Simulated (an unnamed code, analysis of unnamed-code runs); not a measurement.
**V_S (site 1) in monolayer As2S3: energy, spin and levels**

Question: what does V_S (site 1) cost in monolayer As2S3, which spin state does it take, and where do its states lie against the vacuum level? Model: a cell of 30 host atoms with 1 S taken out, with vacuum above and below.

Calculated with the unnamed code; plane-wave PAW DFT, PBE; supercells relaxed in a periodic cell with vacuum, the primitive cell and the final single points with the Coulomb interaction cut along the normal.

## Step 1: Starting point

The cell holds 29 atoms: 12 As and 17 S. Its edges and angles: a = 13.913 Å, b = 11.331 Å, c = 32.000 Å, α = 90.0°, β = 90.0°, γ = 90.0°. It derives from As2S3 (As2S3 monolayer (from P2_1/c)), repeated 3×1×1. Vacuum lies along c. Nearest the centre at fractional (0.553, 0.424, 0.460): As12 at 2.28 Å, As23 at 2.29 Å, S15 at 3.35 Å, As14 at 3.48 Å, S18 at 3.55 Å, S27 at 3.55 Å, S16 at 3.57 Å, S24 at 3.73 Å.

Coordinates:

```xyz
29
Lattice="13.9124 0.0638 0.0000 -0.0512 11.3304 0.0000 0.0000 0.0000 32.0000" Properties=species:S:1:pos:R:3
As   -0.0037   -0.0689   15.2827
As    2.2894    5.6069   16.7173
As    2.2744    8.9187   16.7177
As   -0.0187    3.2428   15.2823
S     0.9909    7.2570   15.7745
S     3.3353    1.6025   16.2255
S     3.0086    9.7143   14.7107
S     0.7154    4.0384   17.2893
S     3.0306    4.8183   14.7102
S     0.6863   10.4729   17.2898
As    4.6338   -0.0476   15.2827
As    6.9269    5.6282   16.7173
As    6.9119    8.9399   16.7177
As    4.6187    3.2641   15.2823
S     5.6284    7.2783   15.7745
S     7.9727    1.6237   16.2255
S     7.6460    9.7355   14.7107
S     5.3529    4.0597   17.2893
S     5.3238   10.4941   17.2898
As    9.2712   -0.0264   15.2827
As   11.5643    5.6495   16.7173
As   11.5493    8.9612   16.7177
As    9.2562    3.2854   15.2823
S    10.2658    7.2996   15.7745
S    12.6102    1.6450   16.2255
S    12.2835    9.7568   14.7107
S     9.9904    4.0810   17.2893
S    12.3056    4.8608   14.7102
S     9.9612   10.5154   17.2898
```

The cell's shortest repeat is 11.3 Å.

## Step 2: The perfect sheet

One layer is cut from the bulk crystal and relaxed, atoms and in-plane cell, with the Coulomb interaction cut along the normal so that the layer doesn't feel its images.

File cell/input.yaml:

```yaml
crystal:
  lattice:
    - [4.471791, 0.0, 0.0]
    - [-0.101632, 11.389302, 0.0]
    - [0.0, 0.0, 26.78282]
  atoms:
    - { symbol: As, position: [0.0, 0.0, 0.4737383] }
    - { symbol: As, position: [0.5, 0.5, 0.5262617] }
    - { symbol: As, position: [0.5010584, 0.7832513, 0.5214901] }
    - { symbol: As, position: [0.0010584, 0.2832513, 0.4785099] }
    - { symbol: S, position: [0.2196924, 0.6374432, 0.4856708] }
    - { symbol: S, position: [0.7196924, 0.1374432, 0.5143292] }
    - { symbol: S, position: [0.6575648, 0.8628395, 0.4480484] }
    - { symbol: S, position: [0.1575648, 0.3628395, 0.5519516] }
    - { symbol: S, position: [0.6570854, 0.4168133, 0.4546358] }
    - { symbol: S, position: [0.1570854, 0.9168133, 0.5453642] }
  periodic: [true, true, false]
basis:
  ecutwfc: 420
  xc_grid: 2
hamiltonian:
  xc: pbe
kpoints:
  mp_grid: { grid: [8, 3, 1] }
scf:
  occupations: { method: fermi_dirac, width: 0.02 }
  max_iter: 100
relax:
  f_tol: 0.005
  max_steps: 60
  cell: {}
output:
  forces: true
checkpoint:
  write: "../cell.run"
  compress: false
  write_wavefunctions: false
  write_every: 100000
```

Command:

```
$ dft run input.yaml --threads 4 --pin off --max-ram 10362MiB --backend cpu --events-out ev --progress --plain --runs-dir out
```

Numbers of over 12 decimals in the logs are rounded to 6 here.

The program printed:

```text
[... repeated set-up lines and file paths are left out, and long positions are rounded to six places ...]
Warning: crystal.periodic: the lattice vector that does not repeat stood 0.000° off the slab's normal, 26.783 Å along it as the deck builds it. [...]
crystal.periodic: the lattice vector that does not repeat stood 0.000° off the slab's normal, 26.783 Å along it as the deck builds it. [...]
Engine: dft, aarch64-unknown-linux-gnu
Pseudopotentials: kind: paw
Pseudopotential: As, paw, valence charge 15, recommended cutoff 420 eV (normal), As.paw
Pseudopotential: S, paw, valence charge 6, recommended cutoff 420 eV (normal), S.paw
Functional definition: PBE
  parameter kappa = 0.804
  parameter beta = 0.066725
  exchange = pbe_x(kappa = kappa, mu = beta*pi^2/3)
  correlation = pbe_c(beta = beta)
Crystal: 10 atoms, lattice volume = 1495.609 Å³
Basis set: ecut = 420 eV, 29353 PW (Γ), exchange–correlation on 60×160×400 points (8 copies of the dense FFT grid, shifted against one another)
Bands: 58, of which v1, the nominal top of the filled ones, is band 48 counted from 1 (47 counted from 0)
Symmetry: 2 space group operations
Space group: Pc (ITA 7), of the structure as read, at distance tolerance 1.1e-4 Å
k-points: 13 of 24 (time reversal used)
Non-local potential: As, projectors of the file, l = 0: 2, l = 1: 2, l = 2: 3, l = 3: 1
Non-local potential: S, projectors of the file, l = 0: 2, l = 1: 2, l = 2: 2
PAW form: soft (Blöchl's): semilocal exchange-correlation on the pseudo side does not see the compensation charge
PAW one-centre angular grid: As, 590 points (default); XC on 64 Gauss nodes
PAW one-centre angular grid: S, 110 points (default); XC on 64 Gauss nodes
Initial density: superposition of atomic densities (neutral atoms: chi_scale 0, normalization atom), corrected by the library's trained network
Initial wavefunctions: pseudopotential atomic-orbital guess
Functional: x = pbe(κ = 0.804, μ = 0.219515), c = pbe(β = 0.066725)
SCF iter   1: F=—  HF=-24838.197070 eV  |F-HF|=—  |Δ(HF+E_count)|=         —  Δρ=9.65e-4  dr2=2.14e-2  ethr=1.77e-3  ⟨swp⟩=9.8  Hψ=3499  notcnv=0  defer=3
preconditioner: auto → Resta (q_TF=auto, 1.726 Å⁻¹)  ε∞=1.6  [insulator: Δε(μ)=2.226 eV  Ē_g=9.060 eV  σ=0.020 eV  W_gap=1.00  n_scr=128 (ndim 8)  ℏωp=7.2 eV  f_vac=0.801  D(μ)=0.00/eV (n_scr^D=0)  ε∞_Penn≈1.6  vacuum switching on, ρ_ref=6.0e-3 e/Å³]
SCF iter   2: F=—  HF=-24838.195943 eV  |F-HF|=—  |Δ(HF+E_count)|=   1.13e-3  Δρ=4.91e-4  dr2=3.74e-3  ethr=2.23e-5  ⟨swp⟩=4.7  Hψ=2076  notcnv=0  defer=42
SCF iter   3: F=—  HF=-24838.197072 eV  |F-HF|=—  |Δ(HF+E_count)|=   1.13e-3  Δρ=2.22e-4  dr2=5.91e-4  ethr=3.90e-6  ⟨swp⟩=3.0  Hψ=1575  notcnv=0  defer=42
[...]
basis re-selected at this cell: Δ(F+E_penalty+E_count) = -6.840e-4 eV, ΔP = +0.002 N/m vs the last step (what re-selecting the basis moved, of the pressure what is left beyond the Pulay correction that the steps carried, after the strain that the cell walked [...]
SCF converged after 6 iterations
Free energy (F): -24838.251581 eV
Harris-Foulkes:  -24838.251581 eV  (|F-HF|=1.39e-8)
Internal energy: -24838.251581 eV  (E = F + TS)
E sigma→0 (E₀):  -24838.251581 eV
Fermi energy:    -4.843125 eV
--- Per-component energies (eV) ---
  E_band       = -2290.008741
  E_kinetic    = 1038.787846
  E_local      = -108182.118613  (includes V_loc(G=0)·N_el)
  E_nonlocal   = -2507.093073
  E_hartree    = 53646.401497
  E_xc         = -892.869033
  E_vxc        = -831.854936  (∫ρ·V_xc dr)
  E_paw        = -10941.613376  (= ΣΔE_a)
  E_vpaw       = 899.466711  (= ΣTr[D̂ρ^β])
  E_aug_tail   = 0.000036  (compensation charges beyond the density's cutoff)
  E_ewald      = 43000.253134
  E_smearing   = -0.000000  (= −TS)
  E_closure    = 0.000000  (closes the sum)
  Σ components = -24838.251581   (vs F -24838.251581, Δ=0.00e0)
--- Forces (eV/Å), atoms counted from 1 ---
  atom   1  As     0.00026010    -0.00052740     0.00106013
  atom   2  As     0.00026010    -0.00052740    -0.00106013
  atom   3  As     0.00047839     0.00066420    -0.00084219
  atom   4  As     0.00047839     0.00066420     0.00084219
  atom   5  S      0.00048128     0.00004764    -0.00017199
  atom   6  S      0.00048128     0.00004764     0.00017199
  atom   7  S     -0.00066400    -0.00068857     0.00018832
  atom   8  S     -0.00066400    -0.00068857    -0.00018832
  atom   9  S     -0.00055515     0.00050436     0.00050116
  atom  10  S     -0.00055515     0.00050436    -0.00050116
  max |Σ_I F_I| component: 1.26e-6 eV/Å
--- 2D stress c σ (N/m, compression-positive) ---
        0.003778      -0.000396       0.000000
       -0.000396      -0.001742       0.000000
        0.000000       0.000000       0.000000
  P = ½ c Tr σ = 0.0010 N/m
--- Relaxed structure (10 steps of the walk, 9 accepted, 1 SCFs on fresh bases) ---
  F+E_penalty+E_count = -24838.25158144 eV   max|allowed force component| = 1.060e-3 eV/Å   (the final SCF, on the basis selected at the relaxed cell)
  cell:  # Å, volume = 1543.0314 Å³
    - [4.637464, 0.021271, 0.0]
    - [-0.051222, 11.330413, 0.0]
    - [0.0, 0.0, 29.365641406048]
  atoms:
    - { symbol: As, position: [-0.000867, -0.006080, 0.431595] }
    - { symbol: As, position: [0.499133, 0.493920, 0.480451] }
    - { symbol: As, position: [0.499121, 0.786207, 0.480463] }
    - { symbol: As, position: [-0.000879, 0.286207, 0.431583] }
    - { symbol: S, position: [0.220745, 0.640078, 0.448344] }
    - { symbol: S, position: [0.720745, 0.140078, 0.463703] }
    - { symbol: S, position: [0.658207, 0.856125, 0.412118] }
    - { symbol: S, position: [0.158207, 0.356125, 0.499928] }
    - { symbol: S, position: [0.658194, 0.424017, 0.412102] }
    - { symbol: S, position: [0.158194, 0.924017, 0.499944] }
```

The job ended after 4.9 min (4 threads of Arm Neoverse V1, shared host; peak memory 2.4 GiB; 19 min of CPU time).

The in-plane vectors went from 4.472 and 11.390 Å, as in the bulk, to 4.638 and 11.331 Å; the layer is 2.58 Å thick between its outer atoms.

## Step 3: Does the sheet stay flat and symmetric?

The defect-free supercell is relaxed from atoms displaced by 0.08 Å at random. A buckling or a charge-density wave of the sheet itself would otherwise be counted to the defect.

File pristine.relax/input.yaml:

```yaml
crystal:
  lattice:
    - [13.9123913911, 0.0638128781, 0.0]
    - [-0.051221835, 11.3304126815, 0.0]
    - [0.0, 0.0, 15.0]
  atoms:
    - { symbol: As, position: [-0.0002888679, -0.0060803163, 0.4521770975] }
    - { symbol: As, position: [0.1663777988, 0.4939196837, 0.5478229025] }
    - { symbol: As, position: [0.1663738278, 0.7862072234, 0.5478458125] }
    - { symbol: As, position: [-0.0002928389, 0.2862072234, 0.4521541875] }
[... 20 atom lines left out ...]
    - { symbol: S, position: [0.7402484753, 0.6400781729, 0.4849656335] }
    - { symbol: S, position: [0.906915142, 0.1400781729, 0.5150343665] }
    - { symbol: S, position: [0.8860690644, 0.8561252552, 0.41404663] }
    - { symbol: S, position: [0.7194023977, 0.3561252552, 0.58595337] }
    - { symbol: S, position: [0.8860645004, 0.4240169647, 0.4140148127] }
    - { symbol: S, position: [0.7193978338, 0.9240169647, 0.5859851873] }
basis:
  ecutwfc: 420
  xc_grid: 2
hamiltonian:
  xc: pbe
kpoints:
  mp_grid: { grid: [2, 2, 1] }
scf:
  occupations: { method: fermi_dirac, width: 0.01 }
  max_iter: 100
output:
  forces: true
relax:
  f_tol: 0.015
  max_steps: 100
  random_displacement: { amplitude: 0.08, seed: 5630 }
```

The program printed:

```text
[...]
Crystal: 30 atoms, lattice volume = 2364.546 Å³
Basis set: ecut = 420 eV, 46133 PW (Γ), exchange–correlation on 192×160×216 points (8 copies of the dense FFT grid, shifted against one another)
Bands: 174, of which v1, the nominal top of the filled ones, is band 144 counted from 1 (143 counted from 0)
Symmetry: 1 space group operations
k-points: 4
[...]
SCF iter   1: F=—  HF=-74514.010949 eV  |F-HF|=—  |Δ(HF+E_count)|=         —  Δρ=1.36e-3  dr2=6.68e-2  ethr=1.77e-3  ⟨swp⟩=7.0  Hψ=2604  notcnv=0  defer=29
[...]
SCF iter   7: F=-74514.015443 eV  HF=-74514.015442 eV  |F-HF|=1.07e-6  |Δ(HF+E_count)|=   2.12e-6  Δρ=5.40e-6  dr2=1.03e-6  ethr=1.95e-9  ⟨swp⟩=4.0  Hψ=2146  notcnv=0
SCF 1 converged in 7 iterations: F = -74514.015443 eV  dr2 = 1.03e-6
[...]
- { symbol: S, position: [0.218574, 0.856103, 0.414662] }
    - { symbol: S, position: [0.052997, 0.356288, 0.587268] }
    - { symbol: S, position: [0.218701, 0.423900, 0.414323] }
    - { symbol: S, position: [0.052515, 0.923684, 0.587364] }
    - { symbol: As, position: [0.332413, -0.006290, 0.452697] }
    - { symbol: As, position: [0.498905, 0.493892, 0.549031] }
    - { symbol: As, position: [0.499002, 0.786297, 0.548971] }
    - { symbol: As, position: [0.332453, 0.286243, 0.452541] }
    - { symbol: S, position: [0.406563, 0.640116, 0.485677] }
    - { symbol: S, position: [0.573042, 0.140210, 0.517139] }
[...]
- { symbol: As, position: [0.666077, -0.005721, 0.454270] }
    - { symbol: As, position: [0.832588, 0.494082, 0.549774] }
    - { symbol: As, position: [0.832560, 0.786344, 0.549569] }
    - { symbol: As, position: [0.666169, 0.286125, 0.454379] }
[...]
- { symbol: S, position: [0.885212, 0.856505, 0.415736] }
    - { symbol: S, position: [0.718925, 0.356417, 0.588154] }
    - { symbol: S, position: [0.885414, 0.423996, 0.415955] }
    - { symbol: S, position: [0.718881, 0.923976, 0.588012] }
[key lines of the parts left out:]
SCF converged after 7 iterations
Free energy (F): -74514.754127 eV
Fermi energy:    -1.521615 eV
```

Wall time 2.1 min (4 threads); peak memory 7 GiB; 8.4 min of CPU time.

At a 2×2×1 Γ-centred mesh the symmetric supercell lies within 1 meV an atom of the primitive cell's dense mesh.

It returns to the energy of the symmetric cell, so the symmetric sheet is kept as the host.

## Step 4: Band edges against the vacuum level

With the interaction cut along the normal, the potential far from the sheet is the zero of energy, so band edges and defect states of different cells share one scale, as long as a cell has no dipole along the normal.

File host/input.yaml:

```yaml
crystal:
  lattice:
    - [4.637463797, 0.0212709594, 0.0]
    - [-0.051221835, 11.3304126815, 0.0]
    - [0.0, 0.0, 32.0]
  atoms:
    - { symbol: As, position: [-0.0008666037, -0.0060803163, 0.4775830144] }
    - { symbol: As, position: [0.4991333963, 0.4939196837, 0.5224169856] }
    - { symbol: As, position: [0.4991214834, 0.7862072234, 0.5224277246] }
    - { symbol: As, position: [-0.0008785166, 0.2862072234, 0.4775722754] }
    - { symbol: S, position: [0.2207454259, 0.6400781729, 0.4929526407] }
    - { symbol: S, position: [0.7207454259, 0.1400781729, 0.5070473593] }
    - { symbol: S, position: [0.6582071932, 0.8561252552, 0.4597093578] }
    - { symbol: S, position: [0.1582071932, 0.3561252552, 0.5402906422] }
    - { symbol: S, position: [0.6581935013, 0.4240169647, 0.4596944435] }
    - { symbol: S, position: [0.1581935013, 0.9240169647, 0.5403055565] }
  periodic: [true, true, false]
basis:
  ecutwfc: 420
  xc_grid: 2
hamiltonian:
  xc: pbe
kpoints:
  mp_grid: { grid: [6, 2, 1] }
  band_path: { path: [VBM, CBM], npoints: 1 }
scf:
  occupations: { method: fixed }
  max_iter: 100
output:
  forces: true
  eigenvalues: true
  write_potential: true
  volumetric_format: npy
```

The program printed:

```text
[...]
Crystal: 10 atoms, lattice volume = 1681.455 Å³
Basis set: ecut = 420 eV, 32865 PW (Γ), exchange–correlation on 64×160×432 points (8 copies of the dense FFT grid, shifted against one another)
Bands: 58, of which v1, the nominal top of the filled ones, is band 48 counted from 1 (47 counted from 0)
Symmetry: 2 space group operations
[...]
k-points: 8 of 12 (time reversal used)
[...]
SCF iter   1: F=—  HF=-24838.247925 eV  |F-HF|=—  |Δ(HF+E_count)|=         —  Δρ=9.14e-4  dr2=2.01e-2  ethr=1.77e-3  ⟨swp⟩=6.5  Hψ=1791  notcnv=0  defer=62
[...]
SCF iter   8: F=-24838.251267 eV  HF=-24838.251267 eV  |F-HF|=1.68e-8  |Δ(HF+E_count)|=   9.25e-8  Δρ=7.50e-7  dr2=1.40e-8  ethr=1.04e-10  ⟨swp⟩=24.6  Hψ=4353  notcnv=0
SCF 1 converged in 8 iterations: F = -24838.251267 eV  dr2 = 1.40e-8
[...]
NSCF: frozen V_eff on 20 k-points
[...]
WARN: The output density's exchange-correlation potential varies sharply where the density is thin. Do not read a vacuum level from v_tot or v_xc, or from such a field of the output density. [...]
SCF converged after 8 iterations
Free energy (F): -24838.251267 eV
[...]
Internal energy: -24838.251267 eV  (E = F + TS)
E sigma→0 (E₀):  -24838.251267 eV
Fermi energy:    -6.014300 eV
[...]
--- Forces (eV/Å), atoms counted from 1 ---
  atom   1  As    -0.00014916    -0.00122064     0.00101765
  atom   2  As    -0.00014916    -0.00122064    -0.00101765
  atom   3  As     0.00005996     0.00135395    -0.00079591
  atom   4  As     0.00005996     0.00135395     0.00079591
  atom   5  S      0.00109543     0.00005101    -0.00036427
  atom   6  S      0.00109543     0.00005101     0.00036427
  atom   7  S     -0.00056161    -0.00049711    -0.00030654
  atom   8  S     -0.00056161    -0.00049711     0.00030654
  atom   9  S     -0.00045062     0.00031418     0.00000973
  atom  10  S     -0.00045062     0.00031418    -0.00000973
  max |Σ_I F_I| component: 1.20e-5 eV/Å
--- Band table (eV; the first three rows and the last of 8) ---
[...]
[... further k-points left out ...]
```

The job ended after 3.7 min (4 threads; peak memory 3 GiB).

The band edges were searched for over the zone, on the density of this mesh. The valence top lies 6.01 eV and the conduction bottom 3.71 eV below the vacuum level: a gap of 2.30 eV.

(Continued in part 2 of 2.)

[Logs are printed without paths, hosts, clocks, repeated set-up lines and the standing remarks that a program may print on its own settings, such as how far it seeks lower states.]

[Hosts, paths, dates, database ids (printed as entryN), source tags and the programs' standing remarks are cut or masked in the printed files.]

[Maps of the electrostatic potential energy from the unnamed code leave out the sawtooth potential of an applied field or a dipole correction, so their vacuum need not be flat.]
